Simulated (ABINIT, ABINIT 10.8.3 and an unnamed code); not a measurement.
## AlCl3 (C2/m): one GW calculation in two programs

Wanted: a cross-check of GW on AlCl3 (C2/m) between programs and kinds of potentials.

Main program and level: ABINIT 10.8.3 and the unnamed code; PBEsol and many-body steps on it, plane waves.

### 1. Starting point

The structure is monoclinic, space group C2/m (No. 12). The conventional cell has a = 5.914 Å, b = 10.234 Å, c = 6.148 Å, α = 90.00°, β = 108.25°, γ = 90.00°. Nearest to Al lie 6 Cl at 2.31 Å. Nearest to Cl lie 2 Al at 2.31 Å. Nearest to Cl lie 2 Al at 2.31 Å. Farther neighbours and most contacts between anions are not listed.

The cell and positions come from the Crystallography Open Database and are kept as given unless a step says otherwise.

### 2. Empty states on the mesh, 2×2×2 mesh, 605 bands

This step: ABINIT 10.8.3; DFT, PBEsol, plane waves, norm-conserving pseudopotentials.

The sums over transitions need many empty states on a uniform mesh; this step solves for them.

run.abi

```
acell 3*1.0 Angstrom
rprim 
  2.957000000000 -5.117000000000 0.000000000000
  2.957000000000 5.117000000000 0.000000000000
  -1.925331082300 0.000000000000 5.838750227900
ntypat 2
znucl 13 17
natom 8
typat 1 1 2 2 2 2 2 2
xred 
  0.833800000000 0.166200000000 0.000000000000
  0.166200000000 0.833800000000 0.000000000000
  0.069510000000 0.426890000000 0.775200000000
  0.573110000000 0.930490000000 0.224800000000
  0.930490000000 0.573110000000 0.224800000000
  0.426890000000 0.069510000000 0.775200000000
  0.214700000000 0.214700000000 0.226300000000
  0.785300000000 0.785300000000 0.773700000000
pp_dirpath "pseudos"
pseudos "Al.upf, Cl.upf"
ecut 25
ngkpt 2 2 2
nshiftk 1
shiftk 0 0 0
kptopt 1
chksymbreak 0
iscf -2
irdden 1
istwfk *1
nband 605
nbdbuf 54
tolwfr 1e-09
nstep 60
prtvol 0
indata_prefix "in"
outdata_prefix "out"
tmpdata_prefix "tmp"
```

Started as:

```sh
$ OMP_NUM_THREADS=1 mpirun -n 4 abinit run.abi > log
```

Numbers of over 12 decimals in the logs are rounded to 6 here.

The program printed:

```text
.Version 10.8.3 of ABINIT. v10.8.2 released Aug 2026.

 Symmetries : space group C2/m (# 12); Bravais mC (1-face-center monocl.)
[... echo of the input left out ...]
== DATASET  1 ==================================================================
-   mpi_nproc: 4, omp_nthreads: 1 (-1 if OMP is not activated)

--- !DatasetInfo
iteration_state: {dtset: 1, }
dimensions: {natom: 8, nkpt: 6, mband: 605, nsppol: 1, nspinor: 1, nspden: 1, mpw: 7136, }
cutoff_energies: {ecut:  25.0, pawecutdg:  -1.0, }
[...]
4.36734    4.36773    4.37825    4.38589    4.39011    4.39169    4.39527    4.40623
   4.40936    4.41142    4.41536    4.42161    4.42611    4.42899    4.43395    4.44016
   4.45353    4.45596    4.46974    4.47073    4.47500
 prteigrs : prtvol=0 or 1, do not print more k-points.

== END DATASET(S) ==============================================================
================================================================================

 -outvars: echo values of variables after computation  --------
            nband         605
             nkpt           6
          spgroup          12
 [... the other variables as echoed above ...]

 Calculation completed.
```

The job ended after 15 min (4 MPI ranks of Arm Neoverse V1, shared host; peak memory 0.83 GiB).

This step gave:

```yaml
gap: 5.152 eV
k_of_the_valence_top: 0.5, 0.5, 0
k_of_the_conduction_bottom: 0.5, 0, 0.5
least_direct_gap: 5.229 eV
k_points_computed: 6
lowest_point_of_the_top_converged_band_above_the_valence_top: 113.2181 eV
```

On this mesh the gap is 5.152 eV.

The density comes from a self-consistent run that is not shown.

### 3. Screening, 2×2×2 mesh, 239 bands, screening to 141.5 eV

The RPA dielectric matrix is built and inverted for each q.

This step: RPA screening on PBEsol, plane waves, norm-conserving pseudopotentials.

Edit run.abi of step 2 so:

```diff
@@ -26,10 +26,11 @@
 chksymbreak 0
-iscf -2
-irdden 1
 istwfk *1
-nband 605
-nbdbuf 54
-tolwfr 1e-09
-nstep 60
-prtvol 0
+occopt 1
+irdwfk 1
+optdriver 3
+nband 239
+ecuteps 5.2
+inclvkb 2
+awtr 1
+symchi 1
 indata_prefix "in"
```

The program printed:

```text
.Version 10.8.3 of ABINIT. v10.8.2 released Aug 2026.

 Symmetries : space group C2/m (# 12); Bravais mC (1-face-center monocl.)
[... echo of the input left out ...]
== DATASET  1 ==================================================================
-   mpi_nproc: 4, omp_nthreads: 1 (-1 if OMP is not activated)

--- !DatasetInfo
iteration_state: {dtset: 1, }
dimensions: {natom: 8, nkpt: 6, mband: 239, nsppol: 1, nspinor: 1, nspden: 1, mpw: 7136, }
cutoff_energies: {ecut:  25.0, pawecutdg:  -1.0, }
electrons: {nelect:   4.80000000E+01, charge:   0.00000000E+00, occopt:   1.00000000E+00, tsmear:   1.00000000E-02, }

 SCREENING: Calculation of the susceptibility and dielectric matrices

 Based on a program developped by R.W. Godby, V. Olevano, G. Onida, and L. Reining.
 Incorporated in ABINIT by V. Olevano, G.-M. Rignanese, and M. Torrent.
.Using double precision arithmetic ; gwpc =  8

[... cell and pseudopotentials left out ...]
--------------------------------------------------------------------------------

 ==== K-mesh for the wavefunctions ====
 Number of points in the irreducible wedge :     6
[... list of points left out ...]
 Together with  4 symmetry operations and time-reversal symmetry
 yields     8 points in the full Brillouin Zone.

 ==== Q-mesh for the screening function ====
 Number of points in the irreducible wedge :     6
[... list of points left out ...]
 Together with  4 symmetry operations and time-reversal symmetry
 yields     8 points in the full Brillouin Zone.

 setmesh: FFT mesh size selected  =    32x   32x   40
          total number of points  =        40960

 vcoul_init : cutoff-mode = AUXILIARY_FUNCTION
 q-points for optical limit:   1
     1)      0.000010    0.000020    0.000030

- screening: taking advantage of time-reversal symmetry
- Maximum band index for partially occupied states nbvw = 24
- Remaining bands to be divided among processors   nbcw = 215
- Number of bands treated by each node ~53

 Number of electrons calculated from density =   48.0000; Expected =   48.0000
 average of density, n =  0.040256
 r_s =    1.8101
 omega_plasma =   19.3539 [eV]

 calculating chi0 at frequencies [eV] :
  1    0.000000E+00    0.000000E+00
  2    0.000000E+00    1.935395E+01

--------------------------------------------------------------------------------
  q-point number  1        q = ( 0.000000, 0.000000, 0.000000) [r.l.u.]
--------------------------------------------------------------------------------
[... chi0 elements left out ...]
 For q-point:  0.000010 0.000020 0.000030
  dielectric constant =   2.9119
  dielectric constant without local fields =   3.6664

  Average fulfillment of the sum rule on Im[epsilon] for q-point    1 :     72.30  [%]
[... wings left out ...]
  q-point number  2        q = ( 0.500000, 0.000000, 0.000000) [r.l.u.]
--------------------------------------------------------------------------------
[... chi0 elements left out ...]
  Average fulfillment of the sum rule on Im[epsilon] for q-point    2 :     75.32  [%]

 [... 4 further q-points ...]
```

Wall time 2.4 min (4 MPI ranks); peak memory 1.9 GiB; 9.4 min of CPU time.

This step gave:

| Quantity | Value |
| --- | --- |
| ε∞ with local fields, on this mesh, along the program's q direction | 2.912 |
| the same without local fields | 3.666 |
| plasma frequency | 19.35 eV |
| plane waves in the screening matrix | 667 |

Local fields lower ε∞ by 21 %. On a Γ-centred mesh this coarse the value itself is usually too large, while a short band sum pulls it down.

### 4. ABINIT, norm-conserving, Godby-Needs plasmon pole

The self-energy is evaluated for the states that the input lists, and the levels follow from it, in one-shot runs by the linearised quasiparticle equation.

This step: G0W0 on PBEsol, plane waves, norm-conserving pseudopotentials.

Edit run.abi of step 3 so:

```diff
@@ -29,8 +29,19 @@
 irdwfk 1
-optdriver 3
+optdriver 4
 nband 239
+gwcalctyp 0
+ecutsigx 25
+symsigma 1
+nkptgw 3
+kptgw 
+  0.5000000000 0.5000000000 0.0000000000
+  0.5000000000 0.0000000000 0.5000000000
+  0.0000000000 0.0000000000 0.0000000000
+bdgw 
+  23 26
+  23 26
+  23 26
 ecuteps 5.2
-inclvkb 2
-awtr 1
-symchi 1
+irdscr 1
+ppmodel 1
 indata_prefix "in"
```

The program printed:

```text
.Version 10.8.3 of ABINIT. v10.8.2 released Aug 2026.

 Symmetries : space group C2/m (# 12); Bravais mC (1-face-center monocl.)
[... echo of the input left out ...]
== DATASET  1 ==================================================================
-   mpi_nproc: 4, omp_nthreads: 1 (-1 if OMP is not activated)

--- !DatasetInfo
iteration_state: {dtset: 1, }
dimensions: {natom: 8, nkpt: 6, mband: 239, nsppol: 1, nspinor: 1, nspden: 1, mpw: 7136, }
cutoff_energies: {ecut:  25.0, pawecutdg:  -1.0, }
electrons: {nelect:   4.80000000E+01, charge:   0.00000000E+00, occopt:   1.00000000E+00, tsmear:   1.00000000E-02, }

 SIGMA: Calculation of the GW corrections

 Based on a program developped by R.W. Godby, V. Olevano, G. Onida, and L. Reining.
 Incorporated in ABINIT by V. Olevano, G.-M. Rignanese, and M. Torrent.
.Using double precision arithmetic ; gwpc =  8

[... cell and pseudopotentials left out ...]
--------------------------------------------------------------------------------

 ==== K-mesh for the wavefunctions ====
 Number of points in the irreducible wedge :     6
[... list of points left out ...]
 Together with  4 symmetry operations and time-reversal symmetry
 yields     8 points in the full Brillouin Zone.

 ==== Q-mesh for screening function ====
 Number of points in the irreducible wedge :     6
[... list of points left out ...]
 Together with  4 symmetry operations and time-reversal symmetry
 yields     8 points in the full Brillouin Zone.

 vcoul_init : cutoff-mode = AUXILIARY_FUNCTION
 q-points for optical limit:   1
     1)      0.000010    0.000020    0.000030
 setmesh: FFT mesh size selected  =    45x   45x   50
          total number of points  =       101250

 Number of electrons calculated from density =   48.0000; Expected =   48.0000
 average of density, n =  0.040256
 r_s =    1.8101
 omega_plasma =   19.3539 [eV]

 === KS Band Gaps ===
  >>>> For spin  1
   Minimum direct gap =   5.2294 [eV], located at k-point      :   0.5000  0.5000  0.0000
   Fundamental gap    =   5.1514 [eV], Top of valence bands at :   0.5000  0.5000  0.0000
                                       Bottom of conduction at :   0.5000  0.0000  0.5000
 SIGMA fundamental parameters:
 PLASMON POLE MODEL  1
 number of plane-waves for SigmaX                 7133
 number of plane-waves for SigmaC and W            667
 number of plane-waves for wavefunctions          7133
 number of bands                                   239
 number of independent spin polarizations            1
 number of spinorial components                      1
 number of k-points in IBZ                           6
 number of q-points in IBZ                           6
 number of symmetry operations                       4
 number of k-points in BZ                            8
 number of q-points in BZ                            8
 number of frequencies for dSigma/dE                 9
 frequency step for dSigma/dE [eV]                0.25
 number of omega for Sigma on real axis              0
 max omega for Sigma on real axis  [eV]           0.00
 zcut for avoiding poles [eV]                     0.10

 EPSILON^-1 parameters (SCR file):
 dimension of the eps^-1 matrix on file            667
 dimension of the eps^-1 matrix used               667
 number of plane-waves for wavefunctions          7133
 number of bands                                   239
 number of q-points in IBZ                           6
 number of frequencies                               2
 number of real frequencies                          1
 number of imag frequencies                          1

 matrix elements of self-energy operator (all in [eV])

 Perturbative Calculation

--- !SelfEnergy_ee
iteration_state: {dtset: 1, }
kpoint     : [   0.500,    0.500,    0.000, ]
spin       : 1
KS_gap     :    5.229
QP_gap     :    7.922
Delta_QP_KS:    2.693
data: !SigmaeeData |
     Band     E0 <VxcDFT>   SigX SigC(E0)      Z dSigC/dE  Sig(E)    E-E0       E
       23   0.539 -14.505 -18.603   2.381   0.806  -0.241 -15.889  -1.385  -0.846
       24   0.897 -14.768 -18.800   2.361   0.806  -0.240 -16.116  -1.348  -0.451
       25   6.126 -10.787  -6.132  -3.050   0.838  -0.193  -9.442   1.345   7.471
       26   6.995 -11.841  -6.774  -3.293   0.829  -0.206 -10.370   1.471   8.466

--- !SelfEnergy_ee
iteration_state: {dtset: 1, }
kpoint     : [   0.500,    0.000,    0.500, ]
spin       : 1
KS_gap     :    5.340
QP_gap     :    8.048
Delta_QP_KS:    2.708
data: !SigmaeeData |
     Band     E0 <VxcDFT>   SigX SigC(E0)      Z dSigC/dE  Sig(E)    E-E0       E
       23   0.539 -14.343 -18.529   2.435   0.805  -0.242 -15.753  -1.410  -0.870
       24   0.708 -14.606 -18.668   2.369   0.807  -0.240 -15.972  -1.366  -0.657
[...]
--- !SelfEnergy_ee
iteration_state: {dtset: 1, }
kpoint     : [   0.000,    0.000,    0.000, ]
spin       : 1
KS_gap     :    5.552
QP_gap     :    8.108
Delta_QP_KS:    2.556
data: !SigmaeeData |
     Band     E0 <VxcDFT>   SigX SigC(E0)      Z dSigC/dE  Sig(E)    E-E0       E
[...]
24   0.710 -14.700 -18.689   2.327   0.807  -0.240 -16.041  -1.340  -0.631
       25   6.262 -10.660  -5.908  -3.304   0.839  -0.191  -9.445   1.216   7.478
       26   6.389 -11.203  -6.350  -3.129   0.834  -0.199  -9.765   1.439   7.827

== END DATASET(S) ==============================================================
================================================================================

 -outvars: echo values of variables after computation  --------
           etotal      0.0000000000E+00
            nband         239
             nkpt           6
          spgroup          12
 [... the other variables as echoed above ...]

 Calculation completed.
```

Wall time 1.7 min (4 MPI ranks); peak memory 2.1 GiB.

Numbers from this step:

```
G0W0 gap on the points computed              : 7.842 eV
starting gap on the mesh                     : 5.152 eV
k of the valence top                         : 0.5, 0.5, 0
k of the conduction bottom                   : 0.5, 0, 0.5
Z at the valence top                         : 0.806
Z at the conduction bottom                   : 0.839
least direct G0W0 gap on the computed points : 7.922 eV
```

The gap on the mesh goes from 5.15 eV to 7.84 eV, a correction of +2.69 eV.

### 5. Screening, 2×2×2 mesh, 239 bands, screening to 141.5 eV

This step: RPA screening on PBEsol, plane waves, norm-conserving pseudopotentials.

Edit run.abi of step 4 so:

```diff
@@ -29,19 +29,14 @@
 irdwfk 1
-optdriver 4
+optdriver 3
 nband 239
-gwcalctyp 0
-ecutsigx 25
-symsigma 1
-nkptgw 3
-kptgw 
-  0.5000000000 0.5000000000 0.0000000000
-  0.5000000000 0.0000000000 0.5000000000
-  0.0000000000 0.0000000000 0.0000000000
-bdgw 
-  23 26
-  23 26
-  23 26
 ecuteps 5.2
-irdscr 1
-ppmodel 1
+inclvkb 2
+awtr 1
+symchi 1
+gwcalctyp 2
+nfreqre 16
+freqremax 40 eV
+nfreqim 8
+spmeth 1
+nomegasf 120
 indata_prefix "in"
```

The program printed:

```text
.Version 10.8.3 of ABINIT. v10.8.2 released Aug 2026.

 Symmetries : space group C2/m (# 12); Bravais mC (1-face-center monocl.)
[... echo of the input left out ...]
== DATASET  1 ==================================================================
-   mpi_nproc: 4, omp_nthreads: 1 (-1 if OMP is not activated)

--- !DatasetInfo
iteration_state: {dtset: 1, }
dimensions: {natom: 8, nkpt: 6, mband: 239, nsppol: 1, nspinor: 1, nspden: 1, mpw: 7136, }
cutoff_energies: {ecut:  25.0, pawecutdg:  -1.0, }
electrons: {nelect:   4.80000000E+01, charge:   0.00000000E+00, occopt:   1.00000000E+00, tsmear:   1.00000000E-02, }

 SCREENING: Calculation of the susceptibility and dielectric matrices

 Based on a program developped by R.W. Godby, V. Olevano, G. Onida, and L. Reining.
 Incorporated in ABINIT by V. Olevano, G.-M. Rignanese, and M. Torrent.
.Using double precision arithmetic ; gwpc =  8

[... cell and pseudopotentials left out ...]
--------------------------------------------------------------------------------

 ==== K-mesh for the wavefunctions ====
 Number of points in the irreducible wedge :     6
[... list of points left out ...]
 Together with  4 symmetry operations and time-reversal symmetry
 yields     8 points in the full Brillouin Zone.

 ==== Q-mesh for the screening function ====
 Number of points in the irreducible wedge :     6
[... list of points left out ...]
 Together with  4 symmetry operations and time-reversal symmetry
 yields     8 points in the full Brillouin Zone.

 setmesh: FFT mesh size selected  =    32x   32x   40
          total number of points  =        40960

 vcoul_init : cutoff-mode = AUXILIARY_FUNCTION
 q-points for optical limit:   1
     1)      0.000010    0.000020    0.000030

- screening: taking advantage of time-reversal symmetry
- Maximum band index for partially occupied states nbvw = 24
- Remaining bands to be divided among processors   nbcw = 215
- Number of bands treated by each node ~53

 Number of electrons calculated from density =   48.0000; Expected =   48.0000
 average of density, n =  0.040256
 r_s =    1.8101
 omega_plasma =   19.3539 [eV]

 calculating chi0 at frequencies [eV] :
  1    0.000000E+00    0.000000E+00
  2    2.666667E+00    0.000000E+00
  3    5.333333E+00    0.000000E+00
[...]
23    0.000000E+00    4.929114E+01
 24    0.000000E+00    6.940246E+01

--------------------------------------------------------------------------------
  q-point number  1        q = ( 0.000000, 0.000000, 0.000000) [r.l.u.]
--------------------------------------------------------------------------------
[... chi0 elements left out ...]
  [... further frequencies ...]

 No. of calculated frequencies >  15, stop printing
 For q-point:  0.000010 0.000020 0.000030
  dielectric constant =   2.9144
  dielectric constant without local fields =   3.6703

  Average fulfillment of the sum rule on Im[epsilon] for q-point    1 :     72.30  [%]
[... wings left out ...]
  q-point number  2        q = ( 0.500000, 0.000000, 0.000000) [r.l.u.]
--------------------------------------------------------------------------------
[... chi0 elements left out ...]
  [... further frequencies ...]

 No. of calculated frequencies >  15, stop printing
  Average fulfillment of the sum rule on Im[epsilon] for q-point    2 :     75.33  [%]

 [... 4 further q-points ...]
```

It took 3.8 min on 4 MPI ranks; peak memory 3.8 GiB.

Numbers from this step:

```yaml
eps_infinity_with_local_fields_on_this_mesh_along_the_program_s_q_direction: 2.914
the_same_without_local_fields: 3.670
plasma_frequency: 19.35 eV
plane_waves_in_the_screening_matrix: 667
```

[end of part 1 of 3]

[Paths, hosts, dates, memory and timing lines, banners, echoed tables and standing remarks are left out of the program output.]

[Logs are printed without paths, hosts, clocks, repeated set-up lines and the standing remarks that a program may print on its own settings, such as how far it seeks lower states.]

[Runs of the session that timed out or met a known fault of the program may be left out.]

[Hosts, paths, dates, database ids (printed as entryN), source tags and the programs' standing remarks are cut or masked in the printed files.]

[G0W0 gaps are taken among the corrected bands and points alone; a level outside them can change the order at an edge.]

[Where the unnamed code stands beside ABINIT at settings called matched, ABINIT's density can come from a denser mesh and the files from another edition; pairs whose starting gaps differed by over 0.03 eV were left out, so agreement reads better than it is.]
